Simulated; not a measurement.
# Screening in GeSe (Pnma)

Wanted: ε∞ of GeSe (Pnma) from perturbation theory, a sum over states and the RPA step of G0W0, with cost.

Program: an electronic-structure code. Level of theory: linear response on PBE, plane waves, PAW. Results are calculated unless marked as measured.

The database entry behind the starting cell differs from later determinations by our own check (about 0.3 % short), so it need not match the best structure at ambient conditions.

In doubt: the program warns that the response may not be converged on this k-mesh (step 2), which bears on dielectric and field responses.

**1. Set-up**

It takes space group Pnma (No. 62, orthorhombic). The conventional cell has a = 10.790 Å, b = 3.820 Å, c = 4.380 Å, α = 90.00°, β = 90.00°, γ = 90.00°. Nearest to Ge lie 3 Se at 2.54 to 2.58 Å. Se has 3 Ge at 2.54 to 2.58 Å nearest. Farther neighbours and most contacts between anions are not listed.

The cell and positions come from the Crystallography Open Database and are kept as given unless a step says otherwise. The default PAW set here is soft_2. Its files were made with PBE.

**2. Response to a homogeneous field**

ε∞ sets how strongly the crystal screens. Perturbation theory gives it with local fields and without a sum over empty bands.

This step: dielectric response by perturbation theory, PBE, plane waves, PAW.

input.yaml reads:

```yaml
crystal:
  lattice:
    - [10.79, 0.0, 0.0]
    - [0.0, 3.82, 0.0]
    - [0.0, 0.0, 4.38]
  atoms:
    - { symbol: Ge, position: [0.121, 0.75, 0.894] }
    - { symbol: Ge, position: [0.621, 0.75, 0.606] }
    - { symbol: Ge, position: [0.379, 0.25, 0.394] }
    - { symbol: Ge, position: [0.879, 0.25, 0.106] }
    - { symbol: Se, position: [0.852, 0.75, 0.497] }
    - { symbol: Se, position: [0.352, 0.75, 0.003] }
    - { symbol: Se, position: [0.648, 0.25, 0.997] }
    - { symbol: Se, position: [0.148, 0.25, 0.503] }
kpoints:
  mp_grid: { grid: [2, 6, 6] }
hamiltonian:
  xc: pbe
scf:
  occupations: { method: fixed }
dielectric: {}
```

Run with:

```
> dft run input.yaml --threads 3 --pin off --max-ram 64512MiB --backend cuda --events-out ev --progress --plain --runs-dir out --devices 1 --max-vram 24GiB  # rebuilt from the run's record
```

Numbers of over 12 decimals in the logs are rounded to 6 here.

The program printed:

```text
GPUs: using 1 of 1 available (devices: 1).
Engine: dft, x86_64-unknown-linux-gnu
Pseudopotentials: kind: paw
Pseudopotential: Ge, paw, valence charge 14, recommended cutoff 420 eV (normal), Ge.paw
Pseudopotential: Se, paw, valence charge 16, recommended cutoff 420 eV (normal), Se.paw
Functional definition: PBE
  parameter kappa = 0.804
  parameter beta = 0.066725
  exchange = pbe_x(kappa = kappa, mu = beta*pi^2/3)
  correlation = pbe_c(beta = beta)
device memory: the entry about to start is reckoned to put 3.6 GiB on a device that reports 66.5 GiB free (of which the cap on the GPU budget leaves the run 24.0 GiB)
GPU FFT provider: cuFFT
GPU libraries: cuBLAS 13.8.1, cuFFT 12.4.0, cuSOLVER 12.3.2
Crystal: 8 atoms, lattice volume = 180.534 Å³
Basis set: ecut = 420 eV, 3547 PW (Γ), exchange–correlation on 160×60×60 points (8 copies of the dense FFT grid, shifted against one another)
Bands: 72, of which v1, the nominal top of the filled ones, is band 60 counted from 1 (59 counted from 0)
Symmetry: 8 space group operations
k-points: 40 of 72 (irreducible under 1 space group operation, time reversal used)
Non-local potential: Ge, projectors of the file, l = 0: 2, l = 1: 2, l = 2: 3, l = 3: 1
Non-local potential: Se, projectors of the file, l = 0: 2, l = 1: 2, l = 2: 3, l = 3: 1
PAW form: soft (Blöchl's): semilocal exchange-correlation on the pseudo side does not see the compensation charge
PAW one-centre angular grid: Ge, 590 points (default); XC on 64 Gauss nodes
PAW one-centre angular grid: Se, 590 points (default); XC on 64 Gauss nodes
Initial density: superposition of atomic densities (neutral atoms: chi_scale 0, normalization atom), corrected by the library's trained network
Initial wavefunctions: pseudopotential atomic-orbital guess
GPU buffer pool allocated for 72000 grid points (all kernels)
GPU transforms: local potential and band sums: pruned to the plane-wave sphere, on 75×25×30
Functional: x = pbe(κ = 0.804, μ = 0.219515), c = pbe(β = 0.066725)
SCF iter   1: F=—  HF=-39057.913095 eV  |F-HF|=—  |Δ(HF+E_count)|=         —  Δρ=1.32e-3  dr2=3.71e-3  ethr=1.77e-3  ⟨swp⟩=4.8  Hψ=8674  notcnv=0  defer=382
preconditioner: auto → Resta (q_TF=auto, 2.549 Å⁻¹)  ε∞=2.7  [insulator: Δε(μ)=0.636 eV  Ē_g=18.720 eV  n_scr=56 (ndim 8)  ℏωp=24.7 eV  f_vac=0.000  ε∞_Penn≈2.7]
SCF iter   2: F=—  HF=-39057.911757 eV  |F-HF|=—  |Δ(HF+E_count)|=   1.34e-3  Δρ=7.03e-4  dr2=8.30e-4  ethr=3.09e-6  ⟨swp⟩=2.0  Hψ=5808  notcnv=0  defer=392
SCF iter   3: F=—  HF=-39057.912322 eV  |F-HF|=—  |Δ(HF+E_count)|=   5.65e-4  Δρ=2.01e-4  dr2=6.79e-5  ethr=6.92e-7  ⟨swp⟩=2.0  Hψ=5141  notcnv=0  defer=392
SCF iter   4: F=—  HF=-39057.912248 eV  |F-HF|=—  |Δ(HF+E_count)|=   7.41e-5  Δρ=8.35e-5  dr2=1.16e-5  ethr=5.66e-8  ⟨swp⟩=2.0  Hψ=5053  notcnv=0  defer=227
SCF iter   5: F=—  HF=-39057.912432 eV  |F-HF|=—  |Δ(HF+E_count)|=   1.84e-4  Δρ=2.02e-5  dr2=8.10e-7  ethr=9.69e-9  ⟨swp⟩=2.0  Hψ=3441  notcnv=0  defer=227
SCF iter   6: F=—  HF=-39057.912433 eV  |F-HF|=—  |Δ(HF+E_count)|=   6.18e-7  Δρ=8.93e-6  dr2=1.08e-7  ethr=6.75e-10  ⟨swp⟩=2.1  Hψ=4677  notcnv=0  defer=227
SCF iter   7: F=—  HF=-39057.912433 eV  |F-HF|=—  |Δ(HF+E_count)|=   8.79e-8  Δρ=3.00e-6  dr2=1.14e-8  ethr=9.01e-11  ⟨swp⟩=2.0  Hψ=4253  notcnv=0  defer=227
SCF iter   8: F=—  HF=-39057.912433 eV  |F-HF|=—  |Δ(HF+E_count)|=   2.29e-9  Δρ=7.72e-7  dr2=7.65e-10  ethr=9.46e-12  ⟨swp⟩=2.0  Hψ=4253  notcnv=0  defer=227
SCF iter   9: F=-39057.912433 eV  HF=-39057.912433 eV  |F-HF|=6.55e-11  |Δ(HF+E_count)|=   1.45e-9  Δρ=1.63e-7  dr2=3.38e-11  ethr=1.00e-12  ⟨swp⟩=8.3  Hψ=11428  notcnv=0
SCF 1 converged in 9 iterations: F = -39057.912433 eV  dr2 = 3.38e-11
  greatest PAW one-centre occupation: 1.000 electrons in one spin orbital (limit 2), on the Se atom at site 7 (counted from 0), in its partial waves of l = 2
the response reads at least the filled bands of the reference SCF and the lowest empty band at each k-point, and that SCF's band table does not vouch for those bands. The notice of the band table in this run's record says why
device memory: the entry about to start is reckoned to put 0.1 GiB (of the 0.2 GiB reckoned in all, the device holds 0.2 GiB already) on a device that reports 66.0 GiB free (of which the cap on the GPU budget leaves the run 23.8 GiB)
device memory: the entry about to start is reckoned to put 2.9 GiB (of the 3.0 GiB reckoned in all, the device holds 0.2 GiB already) on a device that reports 66.1 GiB free (of which the cap on the GPU budget leaves the run 23.8 GiB)
DFPT response loops at Γ: preconditioner auto → Resta (q_TF=auto, 2.549 Å⁻¹)  ε∞=9.7 (no band partly filled); β = 1.00, the filter's whole step (`scf.mixing.beta` (0.50) is not read by the response loops at its default; to damp them type it under 1.00, their step now; it binds the ground state too); Broyden in place of MSR1
── the response to a field inside a basis, on 6×14×12 k-points: an SCF that follows is theirs, and a resumed run solves both again ──
device memory: the entry about to start is reckoned to put 1.1 GiB on a device that reports 69.9 GiB free (of which the cap on the GPU budget leaves the run 23.8 GiB)
GPU FFT provider: cuFFT
GPU libraries: cuBLAS 13.8.1, cuFFT 12.4.0, cuSOLVER 12.3.2
Bands: 61, of which v1, the nominal top of the filled ones, is band 60 counted from 1 (59 counted from 0)
k-points: 126
Initial density: handed on by an earlier stage of this run
Initial wavefunctions: pseudopotential atomic-orbital guess (no wavefunctions were taken with the density)
GPU buffer pool allocated for 72000 grid points (all kernels)
GPU transforms: band sums: pruned to the plane-wave sphere, on 75×25×30
Eigensolver: Dense (126 Hₖ)
SCF iter   1: F=—  HF=-39057.819483 eV  |F-HF|=—  |Δ(HF+E_count)|=         —  Δρ=4.56e-4  dr2=3.09e-4  ethr=1.00e-1
preconditioner: auto → Resta (q_TF=auto, 2.549 Å⁻¹)  ε∞=3.2  [insulator: Δε(μ)=0.815 eV  Ē_g=16.712 eV  n_scr=56 (ndim 8)  ℏωp=24.7 eV  f_vac=0.000  ε∞_Penn≈3.2]
SCF iter   2: F=—  HF=-39057.819514 eV  |F-HF|=—  |Δ(HF+E_count)|=   3.08e-5  Δρ=2.42e-4  dr2=7.43e-5  ethr=2.58e-7
SCF iter   3: F=—  HF=-39057.819550 eV  |F-HF|=—  |Δ(HF+E_count)|=   3.58e-5  Δρ=5.33e-5  dr2=5.01e-6  ethr=6.19e-8
SCF iter   4: F=—  HF=-39057.819551 eV  |F-HF|=—  |Δ(HF+E_count)|=   1.76e-6  Δρ=1.85e-5  dr2=6.51e-7  ethr=4.18e-9
SCF iter   5: F=-39057.819552 eV  HF=-39057.819551 eV  |F-HF|=3.17e-8  |Δ(HF+E_count)|=   6.31e-8  Δρ=4.44e-6  dr2=2.77e-8  ethr=5.42e-10
SCF 1 converged in 5 iterations: F = -39057.819552 eV  dr2 = 2.77e-8
  greatest PAW one-centre occupation: 1.000 electrons in one spin orbital (limit 2), on the Se atom at site 4 (counted from 0), in its partial waves of l = 2
device memory: the entry about to start is reckoned to put 0.1 GiB (of the 0.8 GiB reckoned in all, the device holds 0.7 GiB already) on a device that reports 64.1 GiB free (of which the cap on the GPU budget leaves the run 23.1 GiB)
device memory: the entry about to start is reckoned to put 6.6 GiB on a device that reports 64.8 GiB free (of which the cap on the GPU budget leaves the run 23.6 GiB)
DFPT response loops at Γ: preconditioner auto → Resta (q_TF=auto, 2.549 Å⁻¹)  ε∞=8.6 (no band partly filled); β = 1.00, the filter's whole step (`scf.mixing.beta` (0.50) is not read by the response loops at its default; to damp them type it under 1.00, their step now; it binds the ground state too); Broyden in place of MSR1
WARN: field response: inside a basis, on 6×14×12 points, no mesh in reach settles it: take ε∞, Z* and everything formed from them with what they may err, as stated (eps_inf_uncertainty, zstar_uncertainty_e), and compare with field_mesh: kpoints on a denser kpoints.mp_grid
SCF converged after 9 iterations
Free energy (F): -39057.912433 eV
Harris-Foulkes:  -39057.912433 eV  (|F-HF|=6.55e-11)
Internal energy: -39057.912433 eV  (E = F + TS)
E sigma→0 (E₀):  -39057.912433 eV
Fermi energy:    8.894319 eV
--- Per-component energies (eV) ---
  E_band       = -2050.708992
  E_kinetic    = 914.135533
  E_local      = -18633.645049  (includes V_loc(G=0)·N_el)
  E_nonlocal   = -725.161567
  E_hartree    = 8692.679442
  E_xc         = -719.385200
  E_vxc        = -650.638325  (∫ρ·V_xc dr)
  E_paw        = -15705.624089  (= ΣΔE_a)
  E_vpaw       = -340.757390  (= ΣTr[D̂ρ^β])
  E_aug_tail   = -0.001201  (compensation charges beyond the density's cutoff)
  E_ewald      = -12880.910302
  E_smearing   = -0.000000  (= −TS)
  E_closure    = -0.000000  (closes the sum)
  Σ components = -39057.912433   (vs F -39057.912433, Δ=0.00e0)
--- Band table (eV; the first three rows and the last of 40) ---
  k-point 0: bands = [... 56 lower, 7.5562, 7.7846, 8.0652, 8.7973, 9.5305, 11.5433, 11.6338, 11.6556, ... 8 higher]
  k-point 1: bands = [... 56 lower, 7.5495, 7.5908, 8.2485, 8.7089, 9.6775, 10.9821, 11.5239, 11.6550, ... 8 higher]
  k-point 2: bands = [... 56 lower, 7.4027, 8.3459, 8.3940, 8.8943, 9.9987, 10.3011, 10.4964, 10.9717, ... 8 higher]
  k-point 39: bands = [... 56 lower, 7.3891, 7.3891, 7.3891, 7.3891, 11.4494, 11.4494, 11.4494, 11.4494, ... 8 higher]
--- Dielectric response (ions clamped): 3 representative field directions + reference, inside a basis on a mesh of 1008 k-points (Σ response iterations 18) ---
  ε∞ (high-frequency dielectric tensor):
       16.296642     0.000000     0.000000
        0.000000    18.634597    -0.000000
        0.000000    -0.000000    17.076547
  Born effective charges Z* (e; rows j = field, columns β = displacement):
    site 0:
         2.85054    0.00000   -0.05575
         0.00000    3.37353   -0.00000
         0.68796   -0.00000    2.73570
    site 1:
         2.85054    0.00000    0.05575
        -0.00000    3.37353   -0.00000
        -0.68796   -0.00000    2.73570
    site 2:
         2.85054    0.00000    0.05575
        -0.00000    3.37353   -0.00000
        -0.68796   -0.00000    2.73570
    site 3:
         2.85054   -0.00000   -0.05575
         0.00000    3.37353   -0.00000
         0.68796   -0.00000    2.73570
    site 4:
        -2.85054   -0.00000    0.62873
         0.00000   -3.37353    0.00000
         0.84906    0.00000   -2.73570
    site 5:
        -2.85054    0.00000   -0.62873
        -0.00000   -3.37353    0.00000
        -0.84906    0.00000   -2.73570
    site 6:
        -2.85054    0.00000   -0.62873
        -0.00000   -3.37353    0.00000
        -0.84906    0.00000   -2.73570
    site 7:
        -2.85054   -0.00000    0.62873
         0.00000   -3.37353    0.00000
         0.84906    0.00000   -2.73570
  Z* charge neutrality: 3.846e-2 e pre-enforcement
  solved inside a basis spanned on kpoints, on 6×14×12 k-points transformed towards the longest dipole, which do not settle them: ε∞ is read to err by 7.2e-1, Z* by 4.5e-1 e (field_mesh: kpoints solves on kpoints); Z* is corrected for what the basis lacks
```

Wall time 71 s (1 × NVIDIA H100 80GB HBM3 (shared by 3 runs) with 3 threads of AMD EPYC 7R13 (Zen 3), shared host); peak memory 7.2 GiB.

This step gave:

- stated error of ε∞: 0.72

One over ε∞ averages 0.06, well under the quarter of exact exchange in PBE0, which by this rule of thumb may open the gap too far.

High-frequency dielectric tensor:

```
16.30  0.00  0.00
 0.00 18.63  0.00
 0.00  0.00 17.08
```

Born effective charge (e), principal values of the symmetric part by kind of site:

```csv
atom,atoms with these values,low,middle,high,mean
Ge1,4,2.47,3.11,3.37,2.99
Se5,4,-3.53,-3.37,-2.05,-2.99
```

In full for Ge1:

```
 2.85  0.00 -0.06
 0.00  3.37  0.00
 0.69  0.00  2.74
```

**3. Independent-particle spectrum**

The independent-particle spectrum shows where the oscillator strength lies, before excitons and local fields.

This step: independent-particle optics on PBE, plane waves, PAW.

input.yaml, as its differences from that of step 2:

```diff
@@ -20,2 +20,4 @@
   occupations: { method: fixed }
-dielectric: {}
+  n_extra_bands: 123
+output:
+  optics: { e_range: [0, 25], de: 0.1, sigma: 0.2 }
```

The program printed:

```text
[...]
GPUs: using 1 of 1 available (devices: 1).
[...]
GPU FFT provider: cuFFT
GPU libraries: cuBLAS 13.8.1, cuFFT 12.4.0, cuSOLVER 12.3.2
Crystal: 8 atoms, lattice volume = 180.534 Å³
Basis set: ecut = 420 eV, 3547 PW (Γ)
Bands: 183, of which v1, the nominal top of the filled ones, is band 60 counted from 1 (59 counted from 0)
Symmetry: 8 space group operations
[...]
k-points: 32 of 72
[...]
GPU buffer pool allocated for 60750 grid points (all kernels)
[...]
SCF iter   1: F=—  HF=-39057.911810 eV  |F-HF|=—  |Δ(HF+E_count)|=         —  Δρ=1.33e-3  dr2=3.78e-3  ethr=1.77e-3  ⟨swp⟩=4.2  Hψ=19528  notcnv=0  defer=3746
[...]
SCF iter  10: F=-39057.912405 eV  HF=-39057.912405 eV  |F-HF|=7.28e-12  |Δ(HF+E_count)|=  1.46e-11  Δρ=3.88e-8  dr2=1.59e-12  ethr=1.00e-12  ⟨swp⟩=11.0  Hψ=38841  notcnv=0
SCF 1 converged in 10 iterations: F = -39057.912405 eV  dr2 = 1.59e-12
[...]
Optics k sum: 0 of 32 k-points
Optics k sum: 2 of 32 k-points
[...]
Optics k sum: 32 of 32 k-points
[...]
SCF converged after 10 iterations
Free energy (F): -39057.912405 eV
[...]
Internal energy: -39057.912405 eV  (E = F + TS)
E sigma→0 (E₀):  -39057.912405 eV
Fermi energy:    8.894320 eV
[...]
--- Band table (eV; the first three rows and the last of 32) ---
  k-point 0: bands = [... 56 lower, 7.5562, 7.7846, 8.0652, 8.7973, 9.5305, 11.5433, 11.6338, 11.6556, ... 119 higher]
  k-point 1: bands = [... 56 lower, 7.5495, 7.5908, 8.2485, 8.7089, 9.6775, 10.9821, 11.5239, 11.6550, ... 119 higher]
  k-point 2: bands = [... 56 lower, 7.4027, 8.3459, 8.3940, 8.8943, 9.9987, 10.3011, 10.4964, 10.9717, ... 119 higher]
  k-point 31: bands = [... 56 lower, 7.3891, 7.3891, 7.3891, 7.3891, 11.4494, 11.4494, 11.4494, 11.4494, ... 119 higher]
```

It took 52 s on 1 × NVIDIA H100 80GB HBM3 (shared by 3 runs) with 3 threads; peak memory 3.6 GiB; 2 min of CPU time.

This step gave:

```
ε∞ without local fields (xx, yy, zz)                                   : 17.86, 19.58, 18.56
electrons in the f-sum (xx, yy, zz)                                    : 49.07, 49.14, 49.10
bands in the explicit sum (the static value is completed to all bands) : 183
```

The sum gives ε∞ = 17.86, 19.58 and 18.56 without local fields.

The ε₂ has structure finer than the step of the table below, so its rows give means over 1 eV, whole bins alone (the curve runs from 0 to 25 eV). Peaks (eV: height): xx 2.1: 20.3, 3.8: 22.3; yy 2.4: 31.2; zz 3.0: 29.6.

Independent particles, no local fields, Gaussian width 0.2 eV. The ε₂ by photon energy; means over each step:

| photon energy (eV) | xx | yy | zz |
| --- | --- | --- | --- |
| 1 | 1.45 | 0.532 | 1.90 |
| 2 | 16.7 | 20.8 | 14.4 |
| 3 | 18.4 | 27.1 | 26.9 |
| 4 | 19.9 | 18.1 | 20.2 |
| 5 | 13.0 | 9.98 | 9.35 |
| 6 | 7.22 | 6.45 | 5.45 |
| 7 | 3.46 | 3.33 | 3.31 |
| 8 | 3.00 | 3.01 | 2.80 |
| 9 | 2.88 | 2.64 | 3.02 |
| 10 | 2.60 | 2.02 | 2.17 |
| 11 | 1.47 | 1.49 | 1.97 |
| 12 | 0.968 | 0.988 | 1.22 |
| 13 | 0.619 | 0.689 | 0.744 |
| 14 | 0.522 | 0.522 | 0.551 |
| 15 | 0.480 | 0.481 | 0.493 |
| 16 | 0.400 | 0.406 | 0.423 |
| 17 | 0.328 | 0.345 | 0.358 |
| 18 | 0.275 | 0.291 | 0.283 |
| 19 | 0.199 | 0.224 | 0.212 |
| 20 | 0.155 | 0.172 | 0.166 |
| 21 | 0.135 | 0.132 | 0.140 |
| 22 | 0.123 | 0.113 | 0.118 |
| 23 | 0.103 | 0.0966 | 0.0989 |
| 24 | 0.0838 | 0.0789 | 0.0819 |

Independent particles, no local fields, Gaussian width 0.2 eV. The loss function by photon energy; read off at these points:

| photon energy (eV) | xx | yy | zz |
| --- | --- | --- | --- |
| 0.0 | 0 | 0 | 0 |
| 1.0 | 4.0e-4 | 4.6e-5 | 0.00143 |
| 2.0 | 0.0247 | 0.0147 | 0.0190 |
| 3.0 | 0.0381 | 0.0350 | 0.0300 |
| 4.0 | 0.0478 | 0.0477 | 0.0451 |
| 5.0 | 0.0690 | 0.0790 | 0.0734 |
| 6.0 | 0.0738 | 0.0825 | 0.101 |
| 7.0 | 0.145 | 0.135 | 0.147 |
| 8.0 | 0.205 | 0.205 | 0.267 |
| 9.0 | 0.281 | 0.231 | 0.233 |
| 10.0 | 0.216 | 0.264 | 0.315 |
| 11.0 | 0.251 | 0.288 | 0.305 |
| 12.0 | 0.301 | 0.366 | 0.322 |
| 13.0 | 0.463 | 0.474 | 0.442 |
| 14.0 | 0.801 | 0.828 | 0.724 |
| 15.0 | 1.16 | 1.26 | 1.19 |
| 16.0 | 1.77 | 1.79 | 1.66 |
| 17.0 | 2.59 | 2.64 | 2.39 |
| 18.0 | 3.56 | 3.45 | 3.41 |
| 18.8 | 4.60 | 4.11 | 4.36 |
| 19.0 | 4.46 | 4.07 | 4.33 |
| 20.0 | 2.70 | 3.00 | 2.86 |
| 21.0 | 1.36 | 1.53 | 1.55 |
| 22.0 | 0.873 | 0.813 | 0.897 |
| 23.0 | 0.571 | 0.532 | 0.551 |
| 24.0 | 0.355 | 0.323 | 0.344 |
| 25.0 | 0.229 | 0.227 | 0.229 |

[end of part 1 of 2]

[Paths, hosts, dates, memory and timing lines, banners, echoed tables and standing remarks are left out of the program output.]

[Logs are printed without paths, hosts, clocks, repeated set-up lines and the standing remarks that a program may print on its own settings, such as how far it seeks lower states.]

[Runs of the session that timed out or met a known fault of the program may be left out.]

[Cells called generated may have been cut or substituted from an entry of the Crystallography Open Database or the Materials Project.]

[Hosts, paths, dates, database ids (printed as entryN), source tags and the programs' standing remarks are cut or masked in the printed files.]
